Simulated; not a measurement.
# Charge state +1 of Cl_i (6-fold void) in YWClO4 (C2/m), part 2 of 2

One charge state (+1) of a self-interstitial in YWClO4 (C2/m), run in a cell of 56 host atoms with 1 Cl put in.

Plane-wave PAW DFT, PBEsol and r2SCAN; relaxation and single points of a defect supercell at fixed charge in a uniform background.

So far. Step 3 (Levels and charges at this geometry): Under PBEsol at the first k-point of a 2×2×2 shifted mesh, the highest filled state is spread over 5 of 57 atoms, and the lowest empty one, 2.07 eV above it, is spread over 3 of 57 atoms.

## 4. Levels and charges at this geometry, r2SCAN

r2SCAN on the same structure is run to see how far the result rests on the functional, though not on the errors that semilocal functionals share; the sampling changes too, to one point at (¼, ¼, ¼), so differences hold both changes. This run also reports how far each state near the gap is spread.

The sampling is now one point at (¼, ¼, ¼).

qp1.r2scan/input.yaml reads:

```yaml
crystal:
  checkpoint: "../qp1.relax.run"
  host: checkpoint
total_charge: 1
basis:
  ecutwfc: 500
  xc_grid: 2
hamiltonian:
  xc: r2scan
  pseudopotentials: { kind: paw, paw: { folder: soft_1 } }
kpoints:
  mp_grid: { grid: [1, 1, 1], shift: [0.25, 0.25, 0.25] }
scf:
  occupations: { method: fermi_dirac, width: 0.01 }
  max_iter: 80
output:
  forces: true
  eigenvalues: true
  charged_corrections:
    epsilon: [[3.76, 0.0, 0.07], [0.0, 3.38, 0.0], [0.07, 0.0, 3.7]]
    static_epsilon: [[9.63, 0.0, -0.08], [0.0, 8.78, 0.0], [-0.08, 0.0, 8.85]]
    defect_position: [0.383192, 0.61277, 0.876004]
  eigenstates: { localisation: true }
  populations: true
  band_densities: [{ bands: [v1, v1] }, { bands: [c1, c1] }]
  write_density: true
  write_potential: true
  volumetric_format: npy
  elf: true
checkpoint:
  write: "../qp1.r2scan.run"
  compress: false
  write_wavefunctions: false
  write_every: 100000
```

Run with:

```bash
> dft run input.yaml --threads 4 --pin off --max-ram 7536MiB --backend cpu --events-out ev --progress --plain --runs-dir out
```

Elapsed: 49 s, on 4 threads of Arm Neoverse V1, shared host; peak memory 2.4 GiB.

Under r2SCAN at one point at (¼, ¼, ¼) the largest force component on this structure is 0.37 eV/Å, so it isn't at rest in these settings.

Under r2SCAN at one point at (¼, ¼, ¼), the highest filled state is spread over 5 of 57 atoms, and the lowest empty one, 2.36 eV above it, is spread over 3 of 57 atoms.

Smooth density of the highest filled band in the ac plane at fractional y = 0.613, through the centre, with atoms of Y and Cl and O within 0.45 Å of it.

Ten steps, logarithmic in the rise over the least value, from '_' (0.00 Å⁻³) to '@' (0.19 Å⁻³), each cell a mean:
```
________________________________________________________
________________________________________________________
________________________________________________________
________________________________________________________
________________________________________________________
________________________________________________________
________________________________________________________
________________________________________________________
______________________________________....______..::::__
__________________________________________________....__
..______________________________________________......__
----::..______________________________________......__..
++**++--______________________________________________::
**%%%%**::==--..____________________________________..==
**%%@@**%%%%**==..__________________________________..--
==**++**@@@@%%++::____________________________________::
....__==####**==::______________________________________
______..--==--::..______________________________________
__________....__________________________________________
________________________________________________________
________________________________________________________
______________________..::..____________________________
________________________....____________________________
________________________________________________________
```
Columns run along a (10.0 Å), rows up along c (12.5 Å). Atoms in or near the plane, at fractional coordinates: Y at (0.95, 0.06), Y at (0.95, 0.56), Cl at (0.12, 0.38), Cl at (0.12, 0.88), O at (0.63, 0.37), O at (0.68, 0.13), O at (0.68, 0.63), O at (0.42, 0.08), O at (0.41, 0.59).

From the caveats of place-levels on the PBEsol run of this state at a 2×2×2 shifted mesh, each cut to its opening words:

- charge +1: its alignment with the host at atomic sites is doubtful: a part of the defect, Cl at [0.2730, 0.9266, 0.5932], stands 3.14 Å off the defect's place or the [...]
- charge +1: its displacements don't fall off away from the defect: farther atoms stand 0.058 Å off the host's places

## 5. Results

- charge: +1
- total moment: none, the run has no spin polarisation
- energy gained in the first finished relaxation of this state as set up: 2.52 eV, from the start as set up
- largest displacement from the places given at the start (PBEsol): 1.54 Å
- neighbours of Cl57 (PBEsol): Cl 2.05, O 2.54, O 2.89, O 3.04, O 3.07, W 3.10 Å
- correction by place-levels, image charge and alignment (PBEsol): 0.41 eV
- highest filled state at the first k-point (PBEsol, 2×2×2 shifted mesh): spread over 5 of 57 atoms
- lowest empty state at the first k-point (PBEsol, 2×2×2 shifted mesh): 2.07 eV above it, spread over 3 of 57 atoms
- highest filled state at the first k-point (r2SCAN, one point at (¼, ¼, ¼)): spread over 5 of 57 atoms
- lowest empty state at the first k-point (r2SCAN, one point at (¼, ¼, ¼)): 2.36 eV above it, spread over 3 of 57 atoms

What this shows: At charge +1 the cell relaxes by 2.52 eV from its start (a figure that depends in part on that start) in its first finished relaxation; after the last one (PBEsol) atoms stand up to 1.54 Å from the places given at the start; at the first k-point (PBEsol, 2×2×2 shifted mesh) the highest filled state is spread over 5 of 57 atoms and the lowest empty one lies 2.07 eV above it. place-levels (PBEsol) holds charge +1 at 0 μB, and puts (+1/0) at 0.67 eV above the valence top, with a gap of 3.19 eV. The energy fell by 2.517 eV from the randomly displaced start; against the sites as typed, Cl57 ends farthest off, by 1.54 Å, once the mean shift is taken out. Cl57 ends 1.54 Å from where it was put, so the defect's name tells the start alone. Against a neutral run at the same places, place-levels reads the difference in charge as narrow (1.63 Å where it is widest against the cell, wide from 1.66 Å); the carrier so read can be that of either run. Keep in mind (PBEsol results): PBEsol makes the gap too small and tends to spread out bound carriers; spin–orbit coupling, which can matter with heavy atoms, is left out.

[Logs are printed without paths, hosts, clocks, repeated set-up lines and the standing remarks that a program may print on its own settings, such as how far it seeks lower states.]

[Hosts, paths, dates, database ids (printed as entryN), source tags and the programs' standing remarks are cut or masked in the printed files.]

[A defect's name tells the site on which it was built; relaxed atoms can leave that site.]

[For some hosts the program warned that the k-mesh of the response run may be too coarse for force constants and the static dielectric constant; such warnings are not shown here.]
